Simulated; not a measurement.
# LiH: accuracy against cost in an optics calculation

Numerical settings are varied one series at a time, to find where the response of LiH stops changing and what that costs.

Method: DFT, PBE, plane-wave PAW, default files, scalar-relativistic, independent-particle optical response without local fields.

The database entry behind the starting cell differs from later determinations by our own check (the deuteride, about 0.2 % short), so it need not match the best structure at ambient conditions.

## Step 1: The structure

Symmetry: Fm-3m, No. 225, cubic system. The conventional cell has a = 4.074 Å, b = 4.074 Å, c = 4.074 Å, α = 90.00°, β = 90.00°, γ = 90.00°. Nearest to Li lie 6 H at 2.04 Å. Nearest to H lie 6 Li at 2.04 Å. Farther neighbours are not listed.

## Step 2: Ground state and bands

First the ground state: is it a metal or has it a gap?

File input.yaml:

```yaml
crystal:
  lattice:
    - [0.0, 2.03675, 2.03675]
    - [2.03675, 0.0, 2.03675]
    - [2.03675, 2.03675, 0.0]
  atoms:
    - { symbol: Li, position: [0.0, 0.0, 0.0] }
    - { symbol: H, position: [0.5, 0.5, 0.5] }
kpoints:
  mp_grid: { grid: [9, 9, 9] }
  band_path:
    path:
      - [[0.0, 0.0, 0.0], [0.5, 0.0, 0.5], [0.5, 0.25, 0.75], [0.375, 0.375, 0.75], [0.0, 0.0, 0.0], [0.5, 0.5, 0.5], [0.625, 0.25, 0.625], [0.5, 0.25, 0.75], [0.5, 0.5, 0.5], [0.375, 0.375, 0.75]]
      - [[0.625, 0.25, 0.625], [0.5, 0.0, 0.5]]
    npoints: 5
scf:
  occupations: { method: fermi_dirac, width: 0.05 }
  n_extra_bands: 6
hamiltonian:
  xc: pbe
  pseudopotentials: { kind: paw }
output:
  forces: true
  stress: true
  populations: true
  write_bands: true
```

Run with:

```
$ dft run input.yaml --threads 4 --pin off --max-ram 8192MiB --backend cpu --events-out ev --progress --plain --runs-dir out
```

What it wrote:

```text
[...]
Crystal: 2 atoms, lattice volume = 16.898 Å³
Basis set: ecut = 420 eV, 331 PW (Γ), exchange–correlation on 40×40×40 points (8 copies of the dense FFT grid, shifted against one another)
Bands: 8, of which v1, the nominal top of the filled ones, is band 2 counted from 1 (1 counted from 0)
[...]
Space group: Fm-3m (ITA 225), of the structure as read, at distance tolerance 2.6e-5 Å
k-points: 35 of 729
[...]
preconditioner: auto → none  [insulator: Δε(μ)=3.287 eV  Ē_g=17.441 eV  σ=0.050 eV  W_gap=1.00  n_scr=0 (ndim 8)  ℏωp=12.8 eV  f_vac=0.000  D(μ)=0.00/eV (n_scr^D=0)  ε∞_Penn≈1.5]
[...]
SCF 1 converged in 6 iterations: F = -221.387396 eV  dr2 = 1.81e-12
[...]
SCF converged after 6 iterations
Free energy (F): -221.387396 eV
[...]
Fermi energy:    2.074378 eV
[...]
```

Elapsed: 0.26 s, on 4 threads of Arm Neoverse V2, shared host; peak memory 0.24 GiB; 0.63 s of CPU time.

There is a gap, 3.02 eV on the path, so no carriers' term is needed. The cell is left with a pressure of -1.7 GPa, as it stands unrelaxed at this level.

## Step 3: Spectrum

The spectrum is a sum over vertical transitions between filled and empty bands at the fixed density, so many empty bands are needed.

input.yaml, the sections that differ from step 2:

```yaml
kpoints:
  mp_grid: { grid: [9, 9, 9] }
scf:
  occupations: { method: fixed }
output:
  optics:
    e_range: [0, 15]
    de: 0.05
    sigma: 0.15
    nscf_kmesh: { grid: [14, 14, 14] }
    bands: { spectra_wanted_up_to: 15 }
# crystal, hamiltonian: as in step 2
```

What it wrote:

```text
[...]
Crystal: 2 atoms, lattice volume = 16.898 Å³
Basis set: ecut = 420 eV, 331 PW (Γ)
Bands: 6, of which v1, the nominal top of the filled ones, is band 2 counted from 1 (1 counted from 0)
[...]
k-points: 35 of 729
[...]
SCF 1 converged in 6 iterations: F = -221.387405 eV  dr2 = 1.66e-12
[...]
SCF converged after 6 iterations
Free energy (F): -221.387405 eV
[...]
Fermi energy:    0.423636 eV
[...]
(head of the table of spectra)
# eps_inf(xx yy zz) = 4.350166 4.350166 4.350166
# eps_inf_bands = all
# eps_inf_summed_bands(xx yy zz) = 4.337310 4.337310 4.337310
# eps_inf_completed(xx yy zz) = 4.350166 4.350166 4.350166
# k_sum = mesh_cells
# eps2_relative_error = 0.0009
# eps_inf_relative_error = 0.0038
# f_sum_n_eff(xx yy zz) = 2.590502 2.590502 2.590502 of n_electrons = 4.000000
# f_sum_n_eff_momentum_only(xx yy zz) = 2.063964 2.063964 2.063964
# n_bands = 9
# n_bands_set_by = photon_energy
# valid_up_to_ev = 25.765107
# evaluated_top_ev = 79.000000
# all_electron_strengths = true
# band_completion = completed
# lanczos_steps = 5
# wanted_up_to_ev = 15.000000
# change_inside_cells = 0.0002 (estimated)
```

The job ended after 1.5 s (4 threads; peak memory 0.42 GiB; 5 s of CPU time).

Table of Im ε, any direction by photon energy; read off at these points:

```
photon energy (eV)  Im ε, any direction
              2.50                    0
              3.00                0.772
              3.50                 3.77
              4.00                 4.12
              4.50                 4.08
              5.00                 4.06
              5.50                 4.41
              6.00                 5.11
              6.50                 5.96
              7.00                 6.78
              7.10                 6.87
              7.50                 4.98
              8.00                 3.97
              8.50                 2.81
              9.00                 2.06
              9.50                 1.56
             10.00                 1.20
             10.50                0.961
             11.00                 1.03
             11.50                 1.08
             12.00                0.981
             12.50                0.793
             13.00                0.647
             13.50                0.531
             14.00                0.438
             14.50                0.364
             15.00                0.303
```

The Im ε, any direction has its highest peak at 7.1 eV. 

## Step 4: K-mesh of the sum at mesh points

A plain sum over mesh points converges slowly, because sharp features of the joint density of states are sampled at few places.

Changes to input.yaml since step 3:

```diff
@@ -20,3 +20,4 @@
     sigma: 0.15
-    nscf_kmesh: { grid: [14, 14, 14] }
+    nscf_kmesh: { grid: [6, 6, 6] }
+    kdotp_interpolation: "off"
     bands: { spectra_wanted_up_to: 15 }
```

The other runs of the series differ from it in this setting alone.

```
k-mesh of the sum at mesh points  electronic dielectric constant ε∞, mean over x, y and z (by symmetry where fewer were run)  against the last (%)  curve against the last (%)    time  memory (GiB)
                           6×6×6                                                                                       4.592                 +5.55                        99.3  0.67 s          0.24
                           8×8×8                                                                                       4.407                 +1.31                        72.0  0.72 s          0.24
                        10×10×10                                                                                       4.365                 +0.34                        43.2  0.81 s          0.25
                        14×14×14                                                                                       4.351                 +0.03                        25.3   0.9 s          0.26
                        18×18×18                                                                                        4.35                 +0.00                        21.7   1.1 s          0.27
                        25×25×25                                                                                        4.35                 +0.00                         0.0   1.8 s          0.31
```

The curve's departure is the area between Im ε of a run and of the last, over the area under the last, as far as both reach. Times are for 4 threads of Arm Neoverse V2, shared host.

The Im ε has structure finer than the step of the table below, so its rows give means over 0.5 eV, whole bins alone (the curve runs from 0 to 15 eV). Peaks (eV: height): 6×6×6 3.00: 10.5, 4.15: 19.8, 5.70: 11.0, 6.10: 21.9, 7.25: 15.1, 8.05: 6.82, 8.65: 6.46; 14×14×14 4.10: 7.08, 4.75: 5.06, 5.35: 7.93, 5.90: 5.64, 6.45: 11.0, 7.15: 8.62, 7.80: 6.29; 25×25×25 3.85: 4.78, 5.90: 6.27, 6.45: 7.60, 7.15: 7.27.

The runs together. Im ε against photon energy; means over each step:

```csv
photon energy (eV),6×6×6,14×14×14,25×25×25
2.0,0,0,0
2.5,0.0355,0.00280,7.3e-4
3.0,5.54,1.26,1.06
3.5,0.0937,3.14,3.58
4.0,8.42,5.31,4.29
4.5,2.18,3.06,4.03
5.0,9.0e-5,3.62,4.02
5.5,3.99,5.43,4.36
6.0,13.7,3.57,4.91
6.5,1.46,7.87,6.44
7.0,5.36,6.22,6.52
7.5,5.14,4.63,5.27
8.0,4.03,4.12,3.86
8.5,3.02,3.04,2.89
9.0,1.87,1.95,1.97
9.5,1.76,1.47,1.62
10.0,2.08,1.35,1.11
10.5,1.06,1.10,1.07
11.0,0.228,0.826,1.00
11.5,0.556,0.980,1.05
12.0,1.01,1.22,1.01
12.5,1.62,0.702,0.776
13.0,0.479,0.684,0.680
13.5,0.181,0.410,0.495
14.0,0.343,0.563,0.485
14.5,0.626,0.281,0.352
```

From 10×10×10 on, the result stays within 1 % of the last run, at 45 % of its time. The curve still moves by 22 % between the last two runs.

## Step 5: K-mesh with k·p interpolation

Interpolation inside the mesh's cells should converge on much coarser meshes.

Changes to input.yaml since step 4:

```diff
@@ -21,3 +21,2 @@
     nscf_kmesh: { grid: [6, 6, 6] }
-    kdotp_interpolation: "off"
     bands: { spectra_wanted_up_to: 15 }
```

The other runs of the series differ from it in this setting alone.

```
k-mesh with k·p interpolation  electronic dielectric constant ε∞, mean over x, y and z (by symmetry where fewer were run)  against the last (%)  main peak (eV)  curve against the last (%)    time  memory (GiB)
                        6×6×6                                                                                        4.35                 +0.00            7.11                         0.4  0.79 s          0.38
                        8×8×8                                                                                        4.35                 +0.00            7.12                         0.2  0.89 s          0.39
                     10×10×10                                                                                        4.35                 +0.00            7.11                         0.0   1.1 s          0.41
                     14×14×14                                                                                        4.35                 +0.00            7.11                         0.1   1.5 s          0.42
                     20×20×20                                                                                        4.35                 +0.00            7.11                         0.0   1.9 s          0.46
```

Times are for 4 threads of Arm Neoverse V2, shared host.

The runs together. Im ε against photon energy; read off at these points:

| photon energy (eV) | 6×6×6 | 10×10×10 = 20×20×20 |
| --- | --- | --- |
| 2.50 | 0 | 0 |
| 3.00 | 0.769 | 0.769 |
| 3.50 | 3.69 | 3.77 |
| 4.00 | 4.13 | 4.11 |
| 4.50 | 4.11 | 4.08 |
| 5.00 | 4.04 | 4.06 |
| 5.50 | 4.44 | 4.41 |
| 6.00 | 5.08 | 5.11 |
| 6.50 | 5.97 | 5.95 |
| 7.00 | 6.77 | 6.77 |
| 7.10 | 6.87 | 6.86 |
| 7.50 | 4.98 | 4.98 |
| 8.00 | 3.97 | 3.96 |
| 8.50 | 2.82 | 2.81 |
| 9.00 | 2.07 | 2.07 |
| 9.50 | 1.56 | 1.56 |
| 10.00 | 1.20 | 1.20 |
| 10.50 | 0.961 | 0.961 |
| 11.00 | 1.03 | 1.03 |
| 11.50 | 1.08 | 1.08 |
| 12.00 | 0.982 | 0.981 |
| 12.50 | 0.794 | 0.794 |
| 13.00 | 0.647 | 0.647 |
| 13.50 | 0.532 | 0.531 |
| 14.00 | 0.440 | 0.439 |
| 14.50 | 0.365 | 0.364 |
| 15.00 | 0.303 | 0.303 |

Even the cheapest run, 6×6×6, lies within 1 % of the last. The whole curve is within 5 % from 6×6×6 on.

## Step 6: Number of bands

Each empty band adds transitions at higher energy and a little to the static response.

Changes to input.yaml since step 5:

```diff
@@ -20,3 +20,3 @@
     sigma: 0.15
-    nscf_kmesh: { grid: [6, 6, 6] }
-    bands: { spectra_wanted_up_to: 15 }
+    nscf_kmesh: { grid: [14, 14, 14] }
+    bands: { spectra_wanted_up_to: 6 }
```

The other runs of the series differ from it in this setting alone.

| number of bands | ε∞ from the summed bands alone | against the last (%) | main peak (eV) | time | memory (GiB) |
| --- | --- | --- | --- | --- | --- |
| 6 bands | 4.324 | -0.54 | 7.11 | 1.3 s | 0.39 |
| 7 bands | 4.33 | -0.39 | 7.11 | 1.4 s | 0.4 |
| 9 bands | 4.337 | -0.23 | 7.11 | 1.5 s | 0.42 |
| 14 bands | 4.344 | -0.08 | 7.11 | 1.8 s | 0.47 |
| 23 bands | 4.347 | +0.00 | 7.11 | 2.5 s | 0.52 |

Times are for 4 threads of Arm Neoverse V2, shared host.

The runs together. Im ε, 6 bands = 9 bands = 23 bands against photon energy; read off at these points:

```csv
photon energy (eV),"Im ε, 6 bands = 9 bands = 23 bands"
2.500,0
2.750,0.00667
3.000,0.772
3.250,2.95
3.500,3.77
3.750,4.04
4.000,4.12
4.250,4.12
4.500,4.08
4.750,4.05
5.000,4.06
5.250,4.15
5.500,4.41
5.750,4.76
6.000,5.11
6.250,5.53
6.500,5.96
6.750,6.39
7.000,6.78
7.100,6.87
7.250,6.57
```

Even the cheapest run, 6 bands, lies within 1 % of the last. With the program's estimate for the higher bands added, the runs give 4.350 to 4.354, so the estimate removes most of this error.

## Step 7: Basis size

The basis has to describe filled and empty states alike.

Changes to input.yaml since step 6:

```diff
@@ -15,2 +15,4 @@
   pseudopotentials: { kind: paw }
+basis:
+  ecutwfc: 230.0
 output:
@@ -21,2 +23,2 @@
     nscf_kmesh: { grid: [14, 14, 14] }
-    bands: { spectra_wanted_up_to: 6 }
+    bands: { spectra_wanted_up_to: 15 }
```

The other runs of the series differ from it in this setting alone.

```csv
basis size,"electronic dielectric constant ε∞, mean over x, y and z (by symmetry where fewer were run)",against the last (%),main peak (eV),curve against the last (%),time,memory (GiB)
230 eV,4.39,+0.88,7.11,0.9,1.3 s,0.42
290 eV,4.358,+0.14,7.11,0.2,1.4 s,0.42
360 eV,4.351,-0.01,7.11,0.0,1.5 s,0.43
420 eV,4.35,-0.03,7.11,0.0,1.5 s,0.42
520 eV,4.351,-0.01,7.11,0.0,1.7 s,0.43
670 eV,4.351,+0.00,7.11,0.0,1.9 s,0.45
```

Times are for 4 threads of Arm Neoverse V2, shared host.

Even the cheapest run, 230 eV, lies within 1 % of the last. The whole curve is within 5 % from 230 eV on.

## Step 8: K-mesh of the static perturbation run

This series holds local fields and the functional's kernel, unlike the sums above. Perturbation theory needs no empty bands, but the field response converges with the mesh more slowly than the energy.

input.yaml, the sections that differ from step 7:

```yaml
kpoints:
  mp_grid: { grid: [5, 5, 5] }
dielectric:
  field_mesh: kpoints
# crystal, scf, hamiltonian: as in step 7
# basis: removed
# output: removed
```

The other runs of the series differ from it in this setting alone.

| k-mesh of the static perturbation run | electronic dielectric constant ε∞, mean over x, y and z (by symmetry where fewer were run) | against the last (%) | time | memory (GiB) |
| --- | --- | --- | --- | --- |
| 5×5×5 | 4.055 | -5.57 | 0.35 s | 0.25 |
| 7×7×7 | 4.219 | -1.75 | 0.55 s | 0.25 |
| 9×9×9 | 4.272 | -0.52 | 0.9 s | 0.26 |
| 13×13×13 | 4.294 | +0.00 | 2.2 s | 0.29 |

Times are for 4 threads of Arm Neoverse V2, shared host.

From 9×9×9 on, the result stays within 1 % of the last run, at 41 % of its time.

## Step 9: Results

```yaml
k_mesh_of_the_sum_at_mesh_points: 10×10×10 (4.365, 0.81 s)
k_mesh_with_k_p_interpolation: 6×6×6 (4.350, 0.79 s)
number_of_bands: 6 bands (4.324, 1.3 s)
basis_size: 230 eV (4.390, 1.3 s)
k_mesh_of_the_static_perturbation_run: 9×9×9 (4.272, 0.9 s)
```

What this shows: Settings that hold the static response within 1 %: k-mesh of the static perturbation run: 9×9×9; k-mesh of the sum at mesh points: 10×10×10; basis size: 230 eV; number of bands (summed bands alone): 6 bands; k-mesh with k·p interpolation: 6×6×6. The static response is most sensitive to the k-mesh of the static perturbation run, where the cheapest run is off by 5.6 %. For the whole curve within 5 %: k-mesh with k·p interpolation: 6×6×6; basis size: 230 eV. Converging each setting alone doesn't prove that they hold together. Convergence concerns the numerics only. In the base spectrum excitons and phonon-assisted transitions are missing, and so are local fields; PBE gaps are as a rule too small, which pulls the onset down and ε∞ up. In the base run ε includes the program's bounded estimate of what the bands above those summed add.

[Logs are printed without paths, hosts, clocks, repeated set-up lines and the standing remarks that a program may print on its own settings, such as how far it seeks lower states.]

[Hosts, paths, dates, database ids (printed as entryN), source tags and the programs' standing remarks are cut or masked in the printed files.]
